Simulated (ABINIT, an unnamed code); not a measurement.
# SnS2 (P-3m1): G0W0 with ABINIT, start to end, part 3 of 3

Aim: the G0W0 gap of SnS2 (P-3m1) on PBE, step by step.

ABINIT 10.8.3; PBE and many-body steps on it, plane waves. Known limits of the many-body steps: not at the basis limit; no spin-orbit coupling; coarse k mesh.

So far. Step 4 (Empty states on the mesh, 3×3×2 mesh, 156 bands): On this mesh the gap is 1.876 eV. The earlier step found 1.448 eV, so this mesh misses an edge. Step 5 (Screening, 3×3×2 mesh, 148 bands, screening to 149.7 eV): Local fields lower ε∞ by 14 %. On a Γ-centred mesh this coarse the value itself is usually too large, while a short band sum pulls it down.

**6. Self-energy, 3×3×2 mesh, 148 bands, screening to 149.7 eV**

The self-energy is evaluated for the states that the input lists, and the levels follow from it, in one-shot runs by the linearised quasiparticle equation.

This step: G0W0 on PBE, plane waves, norm-conserving pseudopotentials.

Contents of run.abi:

```
acell 3*1.0 Angstrom
rprim 
  3.645599877581 0.000000028408 0.000000000000
  -1.822799963392 3.157182091815 0.000000000000
  0.000000000000 0.000000000000 5.893400000000
ntypat 2
znucl 50 16
natom 3
typat 1 2 2
xred 
  -0.000000000000 0.000000000000 0.000000000000
  0.333333333333 0.666666666667 0.252241545298
  0.666666666667 0.333333333333 0.747758454702
pp_dirpath "pseudos"
pseudos "Sn.upf, S.upf"
ecut 38
ngkpt 3 3 2
nshiftk 1
shiftk 0 0 0
kptopt 1
chksymbreak 0
istwfk *1
occopt 1
irdwfk 1
optdriver 4
nband 148
gwcalctyp 0
ecutsigx 38
symsigma 1
nkptgw 2
kptgw 
  0.0000000000 0.0000000000 0.0000000000
  0.3333333333 0.0000000000 0.5000000000
bdgw 
  15 19
  16 19
ecuteps 5.5
irdscr 1
ppmodel 1
indata_prefix "in"
outdata_prefix "out"
tmpdata_prefix "tmp"
```

Command:

```sh
OMP_NUM_THREADS=1 mpirun -n 8 abinit run.abi > log
```

Numbers of over 12 decimals in the logs are rounded to 6 here.

What it wrote:

```text
.Version 10.8.3 of ABINIT. v10.8.2 released Aug 2026.

 Symmetries : space group P-3 m 1 (#164); Bravais hP (primitive hexag.)
[... echo of the input left out ...]
== DATASET  1 ==================================================================
-   mpi_nproc: 8, omp_nthreads: 1 (-1 if OMP is not activated)

--- !DatasetInfo
iteration_state: {dtset: 1, }
dimensions: {natom: 3, nkpt: 6, mband: 148, nsppol: 1, nspinor: 1, nspden: 1, mpw: 5179, }
cutoff_energies: {ecut:  38.0, pawecutdg:  -1.0, }
electrons: {nelect:   3.40000000E+01, charge:   0.00000000E+00, occopt:   1.00000000E+00, tsmear:   1.00000000E-02, }

 SIGMA: Calculation of the GW corrections

 Based on a program developped by R.W. Godby, V. Olevano, G. Onida, and L. Reining.
 Incorporated in ABINIT by V. Olevano, G.-M. Rignanese, and M. Torrent.
.Using double precision arithmetic ; gwpc =  8

[... cell and pseudopotentials left out ...]
--------------------------------------------------------------------------------

 ==== K-mesh for the wavefunctions ====
 Number of points in the irreducible wedge :     6
[... list of points left out ...]
 Together with 12 symmetry operations and time-reversal symmetry
 yields    18 points in the full Brillouin Zone.

 ==== Q-mesh for screening function ====
 Number of points in the irreducible wedge :     6
[... list of points left out ...]
 Together with 12 symmetry operations and time-reversal symmetry
 yields    18 points in the full Brillouin Zone.

 vcoul_init : cutoff-mode = AUXILIARY_FUNCTION
 q-points for optical limit:   1
     1)      0.000010    0.000020    0.000030
 setmesh: FFT mesh size selected  =    36x   36x   64
          total number of points  =        82944

 Number of electrons calculated from density =   34.0000; Expected =   34.0000
 average of density, n =  0.074276
 r_s =    1.4758
 omega_plasma =   26.2893 [eV]

 === KS Band Gaps ===
  >>>> For spin  1
   Minimum direct gap =   1.9251 [eV], located at k-point      :   0.0000  0.0000  0.0000
   Fundamental gap    =   1.8758 [eV], Top of valence bands at :   0.0000  0.0000  0.0000
                                       Bottom of conduction at :   0.3333  0.0000  0.5000
 SIGMA fundamental parameters:
 PLASMON POLE MODEL  1
 number of plane-waves for SigmaX                 5179
 number of plane-waves for SigmaC and W            287
 number of plane-waves for wavefunctions          5179
 number of bands                                   148
 number of independent spin polarizations            1
 number of spinorial components                      1
 number of k-points in IBZ                           6
 number of q-points in IBZ                           6
 number of symmetry operations                      12
 number of k-points in BZ                           18
 number of q-points in BZ                           18
 number of frequencies for dSigma/dE                 9
 frequency step for dSigma/dE [eV]                0.25
 number of omega for Sigma on real axis              0
 max omega for Sigma on real axis  [eV]           0.00
 zcut for avoiding poles [eV]                     0.10

 EPSILON^-1 parameters (SCR file):
 dimension of the eps^-1 matrix on file            287
 dimension of the eps^-1 matrix used               287
 number of plane-waves for wavefunctions          5179
 number of bands                                   148
 number of q-points in IBZ                           6
 number of frequencies                               2
 number of real frequencies                          1
 number of imag frequencies                          1

 matrix elements of self-energy operator (all in [eV])

 Perturbative Calculation

--- !SelfEnergy_ee
iteration_state: {dtset: 1, }
kpoint     : [   0.000,    0.000,    0.000, ]
spin       : 1
KS_gap     :    1.925
QP_gap     :    2.827
Delta_QP_KS:    0.901
data: !SigmaeeData |
     Band     E0 <VxcDFT>   SigX SigC(E0)      Z dSigC/dE  Sig(E)    E-E0       E
       15   4.422 -13.639 -16.287   2.084   0.769  -0.300 -14.072  -0.434   3.989
       16   4.422 -13.639 -16.287   2.084   0.769  -0.300 -14.072  -0.434   3.989
       17   4.746 -13.501 -16.067   1.972   0.771  -0.297 -13.960  -0.458   4.288
       18   6.671 -13.073  -8.875  -3.641   0.796  -0.257 -12.630   0.443   7.114
       19   8.465 -10.906  -6.206  -4.254   0.808  -0.237 -10.545   0.361   8.826

--- !SelfEnergy_ee
iteration_state: {dtset: 1, }
kpoint     : [   0.333,    0.000,    0.500, ]
spin       : 1
KS_gap     :    2.378
QP_gap     :    3.261
Delta_QP_KS:    0.883
data: !SigmaeeData |
     Band     E0 <VxcDFT>   SigX SigC(E0)      Z dSigC/dE  Sig(E)    E-E0       E
       16   3.697 -12.715 -15.587   2.191   0.772  -0.296 -13.240  -0.525   3.172
       17   4.244 -13.340 -16.039   2.099   0.769  -0.300 -13.802  -0.462   3.782
       18   6.622 -12.867  -8.977  -3.360   0.794  -0.259 -12.446   0.421   7.043
       19   9.731 -11.008  -6.283  -4.304   0.801  -0.249 -10.671   0.338  10.069

== END DATASET(S) ==============================================================
================================================================================

 -outvars: echo values of variables after computation  --------
           etotal      0.0000000000E+00
            nband         148
             nkpt           6
          spgroup         164
 [... the other variables as echoed above ...]

 Calculation completed.
```

Numbers from this step:

* G0W0 gap on the points computed: 2.755 eV
* starting gap on the mesh: 1.876 eV
* k of the valence top: 0, 0, 0
* k of the conduction bottom: 0.3333, 0, 0.5
* Z at the valence top: 0.771
* Z at the conduction bottom: 0.794
* least direct G0W0 gap on the computed points: 2.826 eV

The gap on the mesh goes from 1.88 eV to 2.75 eV, a correction of +0.88 eV. The start differs from the 1.45 eV found before because the two sample other k points.

Limits: finite bands, cutoff and mesh; no spin-orbit coupling; coarse k mesh. v1 is the top filled band, c1 the lowest empty one. The levels before and after the correction (eV, zero at the valence-band top of each column):

|  | conduction bottom | valence top |
| --- | --- | --- |
| Kohn-Sham | 1.88 | 0.00 |
| G0W0 | 2.75 | 0.00 |

|  | level | energy (eV) |
| --- | --- | --- |
| Kohn-Sham | Γ v3-v2 | -0.324 |
| Kohn-Sham | Γ v1 | 0.000 |
| Kohn-Sham | Γ c1 | 1.925 |
| Kohn-Sham | Γ c2 | 3.719 |
| Kohn-Sham | (0.333 0 0.5) v2 | -1.049 |
| Kohn-Sham | (0.333 0 0.5) v1 | -0.502 |
| Kohn-Sham | (0.333 0 0.5) c1 | 1.876 |
| Kohn-Sham | (0.333 0 0.5) c2 | 4.985 |
| G0W0 | Γ v3-v2 | -0.299 |
| G0W0 | Γ v1 | 0.000 |
| G0W0 | Γ c1 | 2.826 |
| G0W0 | Γ c2 | 4.538 |
| G0W0 | (0.333 0 0.5) v2 | -1.116 |
| G0W0 | (0.333 0 0.5) v1 | -0.506 |
| G0W0 | (0.333 0 0.5) c1 | 2.755 |
| G0W0 | (0.333 0 0.5) c2 | 5.781 |

**8. Results**

| Property | Result |
| --- | --- |
| PBE gap | 1.38 eV, indirect |
| G0W0 gap on the mesh | 2.75 eV |
| G0W0 gap over the zone (rigid shift) | 2.26 eV |
| GW settings | 3×3×2 mesh, 148 bands, screening to 149.7 eV, Godby-Needs plasmon pole |
| known limits | not at the basis limit; no spin-orbit coupling; coarse k mesh |

What this shows: G0W0 moves the gap on the mesh from 1.88 eV to 2.75 eV (+0.88 eV), with Z of 0.77 and 0.79 at the edges. The mesh misses the band edges by 0.50 eV in all; a rigid shift gives 2.26 eV for the zone. Local fields lower the RPA ε∞ on this mesh from 13.26 to 11.39; a Γ-centred mesh this coarse tends to raise both, most where the direct gap is narrow, while a short band sum lowers them. Only 2 of the mesh's irreducible points were corrected, so a valley elsewhere could overtake. The dearest step here is «empty states on the mesh». Bands and cutoff are finite, so the gap is not at the basis limit. The miss can reach some tenths of an eV and take either sign; the mesh is an error of its own. In the G0W0 run levels were corrected at 2 k points alone, so a gap called «on the mesh» is the least over those, and an edge elsewhere would be missed. A denser mesh or path gives a starting gap of 1.38 eV: the GW mesh misses a band edge, so its gaps are not the fundamental one. The 3×3×2 mesh is coarse for this cell, which bears on the long-range parts of exchange and screening. The many-body steps are scalar-relativistic: spin-orbit coupling is not in them.

[Paths, hosts, dates, memory and timing lines, banners, echoed tables and standing remarks are left out of the program output.]

[Logs are printed without paths, hosts, clocks, repeated set-up lines and the standing remarks that a program may print on its own settings, such as how far it seeks lower states.]

[Runs of the session that timed out or met a known fault of the program may be left out.]

[Hosts, paths, dates, database ids (printed as entryN), source tags and the programs' standing remarks are cut or masked in the printed files.]

[G0W0 gaps are taken among the corrected bands and points alone; a level outside them can change the order at an edge.]

[Where the unnamed code stands beside ABINIT at settings called matched, ABINIT's density can come from a denser mesh and the files from another edition; pairs whose starting gaps differed by over 0.03 eV were left out, so agreement reads better than it is.]
